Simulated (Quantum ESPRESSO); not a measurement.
# Magnetic state of CaSi3Ir from several starts, part 2 of 2

Does CaSi3Ir prefer parallel or opposed moments?

Quantum ESPRESSO 7.5; PBE; plane waves with GBRV 1.5 PBE potentials, no spin-orbit coupling.

So far. Step 3 (Run 2 (antiferro q=(0,1/2,0) +−)): After 10 cycles the residual stands at 8.4e-5.

**4. Run 3 (antiferro q=(1/2,1/2,1/2) +−)**

This order needs a doubled cell of 10 atoms.

pw.in

```
&CONTROL
  calculation = 'scf'
  prefix = 'pwscf'
  outdir = './tmp'
  pseudo_dir = './pseudo'
  disk_io = 'nowf'
/
&SYSTEM
  ibrav = 0
  celldm(1) = 8
  nat = 10
  ntyp = 4
  ecutwfc = 40
  ecutrho = 280
  nbnd = 50
  occupations = 'smearing'
  smearing = 'fd'
  degauss = 0.00367493
  nspin = 2
  starting_magnetization(1) = 0
  starting_magnetization(2) = 0
  starting_magnetization(3) = 0.0667
  starting_magnetization(4) = -0.0667
/
&ELECTRONS
  conv_thr = 2d-08
  electron_maxstep = 150
  mixing_beta = 0.3
/
ATOMIC_SPECIES
Ca     40.0780 ca_pbe_v1.uspp.F.UPF
Si     28.0850 si_pbe_v1.uspp.F.UPF
Ir1   192.2170 ir_pbe_v1.2.uspp.F.UPF
Ir2   192.2170 ir_pbe_v1.2.uspp.F.UPF
CELL_PARAMETERS alat
  -0.9895094010312    0.9895094010312    2.3353624920680
   0.0000000000000    0.0000000000000    2.3353624920680
   0.0000000000000    0.9895094010312    0.0000000000000
ATOMIC_POSITIONS crystal
Ca      0.0000000000    0.9999746500    0.0000000000
Ca      0.5000000000    0.9999746500    0.0000000000
Si      0.0000000000    0.4089519400    0.0000000000
Si      0.5000000000    0.4089519400    0.0000000000
Si      0.5000000000    0.7590425900    0.5000000000
Si      0.0000000000    0.7590425900    0.5000000000
Si      0.0000000000    0.2590425900    0.5000000000
Si      0.5000000000    0.2590425900    0.5000000000
Ir1     0.0000000000    0.6471182400    0.0000000000
Ir2     0.5000000000    0.6471182400    0.0000000000
K_POINTS automatic
5 10 10 0 0 0
```

Run with:

```bash
> OMP_NUM_THREADS=1 mpirun -n 4 pw.x -nk 4 -in pw.in > pw.out
```

The log of the run:

```text
     [... lines left out ...]
Program PWSCF v.7.5 starts
     [... lines left out ...]
     number of atoms/cell      =           10
     [... lines left out ...]
     number of electrons       =        74.00
     number of Kohn-Sham states=           50
     kinetic-energy cutoff     =      40.0000  Ry
     charge density cutoff     =     280.0000  Ry
     scf convergence threshold =      2.0E-08
     [... lines left out ...]
      8 Sym. Ops. (no inversion) found
     [... lines left out ...]
     number of k points=    63  Fermi-Dirac smearing, width (Ry)=  0.0037
     [... lines left out ...]
     iteration # 16     ecut=    40.00 Ry     beta= 0.30
     [... lines left out ...]
     Magnetic moment per site  (integrated on atomic sphere of radius R)
     atom   1 (R=0.302)  charge=  8.5307  magn=  0.0000
     atom   2 (R=0.302)  charge=  8.5307  magn= -0.0000
     atom   3 (R=0.229)  charge=  1.8118  magn=  0.0000
     atom   4 (R=0.229)  charge=  1.8118  magn= -0.0000
     atom   5 (R=0.229)  charge=  1.7998  magn=  0.0000
     atom   6 (R=0.229)  charge=  1.7998  magn= -0.0000
     atom   7 (R=0.229)  charge=  1.7998  magn=  0.0000
     atom   8 (R=0.229)  charge=  1.7998  magn= -0.0000
     atom   9 (R=0.229)  charge= 11.5873  magn=  0.0000
     atom  10 (R=0.229)  charge= 11.5873  magn= -0.0000
     [... lines left out ...]
     the Fermi energy is    11.4345 ev
!    total energy              =    -571.44805355 Ry
     estimated scf accuracy    <          8.3E-10 Ry
     smearing contrib. (-TS)   =      -0.00252753 Ry
     [... lines left out ...]
     total magnetization       =    -0.00 Bohr mag/cell
     absolute magnetization    =     0.00 Bohr mag/cell
     convergence has been achieved in  16 iterations
```

Wall time 18 min (4 MPI ranks of AMD EPYC 7571, shared host); peak memory 1.6 GiB; 71 min of CPU time.

The spin moment in the atom's sphere vanishes on all atoms.

Numbers from this step:

```yaml
smearing_term_ts: 0.03439 eV
magnetization: 0 μB
absolute_magnetization: 0 μB
final_state: non-magnetic
```

**5. Run 4 (antiferro q=(0,0,1/2) +−)**

The cell is doubled to 10 atoms to hold this order.

pw.in

```
&CONTROL
  calculation = 'scf'
  prefix = 'pwscf'
  outdir = './tmp'
  pseudo_dir = './pseudo'
  disk_io = 'nowf'
/
&SYSTEM
  ibrav = 0
  celldm(1) = 8
  nat = 10
  ntyp = 4
  ecutwfc = 40
  ecutrho = 280
  nbnd = 50
  occupations = 'smearing'
  smearing = 'fd'
  degauss = 0.00367493
  nspin = 2
  starting_magnetization(1) = 0
  starting_magnetization(2) = 0
  starting_magnetization(3) = 0.0667
  starting_magnetization(4) = -0.0667
/
&ELECTRONS
  conv_thr = 2d-08
  electron_maxstep = 150
  mixing_beta = 0.3
/
ATOMIC_SPECIES
Ca     40.0780 ca_pbe_v1.uspp.F.UPF
Si     28.0850 si_pbe_v1.uspp.F.UPF
Ir1   192.2170 ir_pbe_v1.2.uspp.F.UPF
Ir2   192.2170 ir_pbe_v1.2.uspp.F.UPF
CELL_PARAMETERS alat
  -0.4947547005156    0.4947547005156    1.1676812460340
   0.4947547005156   -0.4947547005156    1.1676812460340
   0.9895094010312    0.9895094010312   -2.3353624920680
ATOMIC_POSITIONS crystal
Ca      0.9999746500    0.9999746500    0.0000000000
Ca      0.9999746500    0.9999746500    0.5000000000
Si      0.4089519400    0.4089519400    0.0000000000
Si      0.4089519400    0.4089519400    0.5000000000
Si      0.2590425900    0.7590425900    0.2500000000
Si      0.2590425900    0.7590425900    0.7500000000
Si      0.7590425900    0.2590425900    0.2500000000
Si      0.7590425900    0.2590425900    0.7500000000
Ir1     0.6471182400    0.6471182400    0.0000000000
Ir2     0.6471182400    0.6471182400    0.5000000000
K_POINTS automatic
10 10 5 0 0 0
```

The log of the run:

```text
     [... lines left out ...]
Program PWSCF v.7.5 starts
     [... lines left out ...]
     number of atoms/cell      =           10
     [... lines left out ...]
     number of electrons       =        74.00
     number of Kohn-Sham states=           50
     kinetic-energy cutoff     =      40.0000  Ry
     charge density cutoff     =     280.0000  Ry
     scf convergence threshold =      2.0E-08
     [... lines left out ...]
      4 Sym. Ops. (no inversion) found
     [... lines left out ...]
     number of k points=    93  Fermi-Dirac smearing, width (Ry)=  0.0037
     [... lines left out ...]
     iteration #  8     ecut=    40.00 Ry     beta= 0.30
     [... lines left out ...]
[key lines of the parts left out:]
total energy              =    -571.44788847 Ry
total magnetization       =    -0.00 Bohr mag/cell
```

Wall time 14 min (4 MPI ranks); peak memory 1.7 GiB.

Residual by cycle:

cycle, log10 residual and a bar from the least value:
```
        1        1.7 ##############################
        2        1.3 ###########################
        3        0.2 ####################
        4        0.1 ####################
        5        0.0 ###################
        6       -0.5 ################
        7       -3.0
```

The run was cut off at its time limit.

After 7 cycles the residual stands at 0.0010.

**6. Energies of the orders**

An order is kept where moments of 0.15 μB or more survive with the typed signs; meshes match where a doubled cell samples the same k points as the first cell.

Orders:

```
                       start   final state  typed order kept  energy over the lowest (meV a seeded atom)  largest site moment (μB)  net moment (μB a cell of the first run)  mesh matched  CPU time (s)
                     ferro +  non-magnetic                no                                     8.50e-4                         0                                        0           yes         867.2
antiferro q=(1/2,1/2,1/2) +-  non-magnetic                no                                           0                         0                                        0           yes          4253
```

**7. Results**

* lowest state found: non-magnetic (from ferro + and antiferro q=(1/2,1/2,1/2) +-)
* largest site moment: 0 μB

In words: The lowest state carries no moment, and no start kept one. This is the lowest of 2 collinear or spinless starts, no proof of the ground state. 2 further starts did not converge.

[Logs and program files are shortened in this print: banners, set-up blocks, solver, clock and traceback lines can be left out without a mark of their own.]

[Logs are printed without paths, hosts, clocks, repeated set-up lines and the standing remarks that a program may print on its own settings, such as how far it seeks lower states.]

[Hosts, paths, dates, database ids (printed as entryN), source tags and the programs' standing remarks are cut or masked in the printed files.]

[Where a cell is said to come from a database of computed structures, the database is the Materials Project.]
